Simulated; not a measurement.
# BiBrO (P4/nmm): the host for defect calculations

Aim: the runs on the perfect crystal BiBrO (P4/nmm) that a defect calculation needs first.

Program: an electronic-structure code. Level of theory: plane-wave PAW DFT, LDA; relaxation of the host's cell and atoms, in the first sound run; inputs show where later runs differ. Results are calculated unless marked as measured.

This is a report of a sequence of runs, with most program output left out.

**1. The structure**

The structure is tetragonal, space group P4/nmm (No. 129). Conventional cell: a = 3.928 Å, b = 3.928 Å, c = 8.394 Å, α = 90.00°, β = 90.00°, γ = 90.00°. Bi has 4 O at 2.33 Å and 4 Br at 3.19 Å nearest. Br has 4 Bi at 3.19 Å nearest. Nearest to O lie 4 Bi at 2.33 Å. Farther neighbours and most contacts between anions are not listed.

**2. Host cell relaxation**

Lattice and positions are set free, within the symmetry that the program keeps.

cell/input.yaml

```yaml
crystal:
  lattice:
    - [3.9278272, 0.0, 0.0]
    - [0.0, 3.9278272, 0.0]
    - [0.0, 0.0, 8.3943191]
  atoms:
    - { symbol: Bi, position: [0.0, 0.5, 0.85144309] }
    - { symbol: Bi, position: [0.5, 0.0, 0.14855691] }
    - { symbol: Br, position: [0.5, 0.0, 0.6652874] }
    - { symbol: Br, position: [0.0, 0.5, 0.3347126] }
    - { symbol: O, position: [0.0, 0.0, 0.0] }
    - { symbol: O, position: [0.5, 0.5, 0.0] }
basis:
  ecutwfc: 420
  xc_grid: 2
hamiltonian:
  xc: lda
kpoints:
  mp_grid: { grid: [7, 7, 4] }
scf:
  occupations: { method: fixed }
  max_iter: 100
relax:
  f_tol: 0.005
  max_steps: 60
  cell: {}
output:
  forces: true
  stress: true
checkpoint:
  write: "../cell.run"
  compress: false
  write_wavefunctions: false
  write_every: 100000
```

Launch:

```console
$ dft run input.yaml --threads 4 --pin off --max-ram 7536MiB --backend cpu --events-out ev --progress --plain --runs-dir out
```

Run time: 9.9 s. Hardware: 4 threads of Intel Xeon 6975P-C (Granite Rapids), shared host; peak memory 0.66 GiB.

Step by step:

| step | energy less that of the first step (eV) | largest force component (eV/Å) | pressure (GPa) | volume (Å³) |
| --- | --- | --- | --- | --- |
| 1 | 0.0000 | 0.1751 | -3.45 | 129.51 |
| 2 | -0.0592 | 0.2033 | 2.10 | 120.43 |
| 3 | -0.0831 | 0.0356 | -0.10 | 122.44 |
| 4 | -0.0902 | 0.0099 | -0.15 | 121.23 |
| 5 | -0.0959 | 0.0126 | 0.02 | 119.50 |
| 6 | -0.0957 | 0.0077 | 0.01 | 119.66 |
| 7 | -0.0957 | 0.0022 | 0.00 | 119.67 |
| 8 | -0.0831 | 0.0003 | -0.15 | 119.67 |
| 9 | -0.0850 | 0.0007 | 0.00 | 118.99 |
| 10* | -0.0837 | 0.0010 | -0.01 | 118.99 |

Relaxation steps marked * repeat the geometry before them on a plane-wave basis chosen anew for their cell, so energy and pressure can jump there. The log counts 2 steps on a newly chosen plane-wave basis, not all of them marked here; energy and pressure can jump at such steps.

Forces are held to the 16 operations that the run works with; a distortion that breaks them can't arise in this run.

| conventional cell, symmetrised | before | after | change |
| --- | --- | --- | --- |
| a (Å) | 3.928 | 3.882 | -1.2 % |
| b (Å) | 3.928 | 3.882 | -1.2 % |
| c (Å) | 8.394 | 7.894 | -6.0 % |
| volume (Å³/atom) | 21.58 | 19.83 | -8.1 % |

The atoms that moved most (Å, as changes of fractional coordinates times the final cell):

| atom | dx | dy | dz | length |
| --- | --- | --- | --- | --- |
| Br4 | 0.000 | 0.000 | 0.106 | 0.106 |
| Br3 | 0.000 | 0.000 | -0.106 | 0.106 |
| Bi2 | 0.000 | 0.000 | 0.070 | 0.070 |
| Bi1 | 0.000 | 0.000 | -0.070 | 0.070 |

The relaxed structure:

```xyz
6
Lattice="3.8824 0.0000 0.0000 0.0000 3.8824 0.0000 0.0000 0.0000 7.8942" Properties=species:S:1:pos:R:3 pbc="T T T"
Bi    0.0000    1.9412    6.6514
Bi    1.9412    0.0000    1.2428
Br    1.9412    0.0000    5.1464
Br    0.0000    1.9412    2.7479
O     0.0000    0.0000    0.0000
O     1.9412    1.9412    0.0000
```

Numbers from this step:

* pressure: -0.01244 GPa

The relaxation ends with a largest force component of 0.0010 eV/Å and a pressure of -0.01 GPa.

**3. Primitive cell on a dense mesh**

A dense mesh gives the host's converged energy, against which the supercell's sampling is tested.

This step: plane-wave PAW DFT, LDA; single point of the host's primitive cell on a dense mesh.

dense/input.yaml

```yaml
crystal:
  lattice:
    - [3.8824480231, 0.0, 0.0]
    - [0.0, 3.8824480231, 0.0]
    - [0.0, 0.0, 7.894239163]
  atoms:
    - { symbol: Bi, position: [0.0, 0.5, 0.8425634411] }
    - { symbol: Bi, position: [0.5, 0.0, 0.1574365589] }
    - { symbol: Br, position: [0.5, 0.0, 0.6519143899] }
    - { symbol: Br, position: [0.0, 0.5, 0.3480856101] }
    - { symbol: O, position: [0.0, 0.0, 0.0] }
    - { symbol: O, position: [0.5, 0.5, 0.0] }
basis:
  ecutwfc: 420
  xc_grid: 2
hamiltonian:
  xc: lda
kpoints:
  mp_grid: { grid: [7, 7, 4] }
scf:
  occupations: { method: fermi_dirac, width: 0.01 }
  max_iter: 80
```

Elapsed: 0.78 s, on 4 threads; peak memory 0.58 GiB; 2.6 s of CPU time.

**4. Self-consistent run**

This step: plane-wave PAW DFT, LDA; single point of the defect-free supercell, a test of its k-points.

System of this step: BiBrO (P4/nmm). The cell holds 48 atoms: 16 Bi, 16 Br and 16 O. Its edges and angles: a = 10.981 Å, b = 10.981 Å, c = 7.894 Å, α = 90.0°, β = 90.0°, γ = 90.0°.

pristine.sampling/input.yaml

```yaml
crystal:
  lattice:
    - [7.7648960462, 7.7648960462, 0.0]
    - [-7.7648960462, 7.7648960462, 0.0]
    - [0.0, 0.0, 7.894239163]
  atoms:
    - { symbol: Bi, position: [0.125, 0.125, 0.8425634411] }
    - { symbol: Bi, position: [0.375, 0.375, 0.8425634411] }
    - { symbol: Bi, position: [0.125, 0.375, 0.1574365589] }
    - { symbol: Bi, position: [0.375, 0.125, 0.1574365589] }
    - { symbol: Br, position: [0.125, 0.375, 0.6519143899] }
    - { symbol: Br, position: [0.375, 0.125, 0.6519143899] }
    - { symbol: Br, position: [0.125, 0.125, 0.3480856101] }
    - { symbol: Br, position: [0.375, 0.375, 0.3480856101] }
[... 36 atom lines left out ...]
    - { symbol: O, position: [0.5, 0.5, 0.0] }
    - { symbol: O, position: [0.75, 0.75, 0.0] }
    - { symbol: O, position: [0.5, 0.75, 0.0] }
    - { symbol: O, position: [0.75, 0.5, 0.0] }
basis:
  ecutwfc: 420
  xc_grid: 2
hamiltonian:
  xc: lda
kpoints:
  mp_grid: { grid: [1, 1, 1] }
scf:
  occupations: { method: fermi_dirac, width: 0.01 }
  max_iter: 80
```

Wall time 2.1 s (4 threads); peak memory 1.1 GiB.

This step gave:

```yaml
energy_over_dense_mesh: 0.03587 eV/atom
```

**5. Defect free supercell relaxed from its symmetric sites**

This cell, the one that will hold the defects, is built from the relaxed host. Its coarser k-points can move the atoms a little, so it is relaxed from the symmetric sites, as the reference for the test of stability.

This step: plane-wave PAW DFT, LDA; relaxation of the defect-free supercell from its symmetric sites.

pristine.symmetric/input.yaml, as its differences from pristine.sampling/input.yaml of step 4:

```diff
@@ -64 +64,12 @@
   max_iter: 80
+output:
+  forces: true
+relax:
+  f_tol: 0.01
+  max_steps: 60
+  escape_saddle: false
+checkpoint:
+  write: "../pristine.symmetric.run"
+  compress: false
+  write_wavefunctions: false
+  write_every: 100000
```

Run time: 7.6 s. Hardware: 4 threads; peak memory 1.2 GiB; 27 s of CPU time.

Relaxation path:

| step | energy less that of the first step (eV) | largest force component (eV/Å) |
| --- | --- | --- |
| 1 | 0.0000 | 0.1959 |
| 2 | -0.0057 | 0.2552 |
| 3 | -0.0389 | 0.0099 |
| 4 | -0.0389 | 0.0099 |

Forces are held to the 128 operations that the run works with; a distortion that breaks them can't arise in this run.

The atoms that moved most (Å):

| atom | dx | dy | dz | length |
| --- | --- | --- | --- | --- |
| Br7 | 0.000 | 0.000 | 0.025 | 0.025 |
| Br8 | 0.000 | 0.000 | 0.025 | 0.025 |
| Br19 | 0.000 | 0.000 | 0.025 | 0.025 |
| Br20 | 0.000 | 0.000 | 0.025 | 0.025 |
| Br31 | 0.000 | 0.000 | 0.025 | 0.025 |
| Br32 | 0.000 | 0.000 | 0.025 | 0.025 |
| Br44 | 0.000 | 0.000 | 0.025 | 0.025 |
| Br43 | 0.000 | 0.000 | 0.025 | 0.025 |

The relaxation ends 0.8 meV an atom lower, with a largest force component of 0.0099 eV/Å.

**6. Defect free supercell relaxed from displaced atoms**

This step: plane-wave PAW DFT, LDA; relaxation of the defect-free supercell from random displacements, a test of the host's stability.

pristine.rattled/input.yaml, as its differences from pristine.symmetric/input.yaml of step 5:

```diff
@@ -68,6 +68,6 @@
   f_tol: 0.01
-  max_steps: 60
-  escape_saddle: false
+  max_steps: 120
+  random_displacement: { amplitude: 0.08, seed: 57 }
 checkpoint:
-  write: "../pristine.symmetric.run"
+  write: "../pristine.rattled.run"
   compress: false
```

Wall time 10 s (4 threads); peak memory 1.2 GiB; 38 s of CPU time.

Relaxation path:

| step | energy less that of the first step (eV) | largest force component (eV/Å) |
| --- | --- | --- |
| 1 | 0.0000 | 1.4217 |
| 2 | -0.4334 | 1.2424 |
| 3 | -1.1552 | 0.0204 |
| 4 | -1.1552 | 0.0205 |
| 5 | -1.1557 | 0.0008 |

The atoms that moved most (Å, from the sites as typed, ahead of the random displacement, the mean shift of all atoms taken out):

| atom | dx | dy | dz | length |
| --- | --- | --- | --- | --- |
| Br32 | 0.000 | 0.000 | 0.026 | 0.026 |
| Br42 | 0.000 | 0.000 | -0.026 | 0.026 |
| Br8 | 0.000 | 0.000 | 0.026 | 0.026 |
| Br5 | 0.000 | 0.000 | -0.026 | 0.026 |
| Br7 | 0.000 | 0.000 | 0.026 | 0.026 |
| Br17 | 0.000 | 0.000 | -0.026 | 0.026 |
| Br43 | 0.000 | 0.000 | 0.026 | 0.026 |
| Br18 | 0.000 | 0.000 | -0.026 | 0.026 |

The relaxation ends 24 meV an atom lower than the displaced start, with a largest force component of 7.9e-4 eV/Å.

**7. Results**

- primitive cell vectors, lengths: 3.882, 3.882, 7.894 Å
- supercell relaxed in its symmetry less the displaced and relaxed one: 0.000 eV
- energy an atom at the zone centre alone less that on the dense mesh: 0.036 eV

**Reading.** Step 2: First to last step the energy falls by 0.084 eV, across changes of basis; the largest move, 0.11 Å, is that of Br4 and 1 other atom alike. Step 5: From the first step to the last the energy fell by 0.039 eV, and the largest move was 0.025 Å (Br7 and 15 other atoms alike). Step 6: The energy fell by 1.156 eV from the randomly displaced start; against the sites as typed, Br32 ends farthest off, by 0.03 Å, once the mean shift is taken out. The displaced cell ends within 0.01 eV of the symmetric one relaxed in its symmetry, so no lower structure shows in this supercell. All at zero temperature.

[Logs are printed without paths, hosts, clocks, repeated set-up lines and the standing remarks that a program may print on its own settings, such as how far it seeks lower states.]

[Hosts, paths, dates, database ids (printed as entryN), source tags and the programs' standing remarks are cut or masked in the printed files.]

[Runs of the host that timed out are not shown.]

[For some hosts the program warned that the k-mesh of the response run may be too coarse for force constants and the static dielectric constant; such warnings are not always shown.]

[The program warned that the k-mesh of a response run behind this text may be too coarse: force constants, and the static dielectric constant and all else formed from them, are not shown converged.]
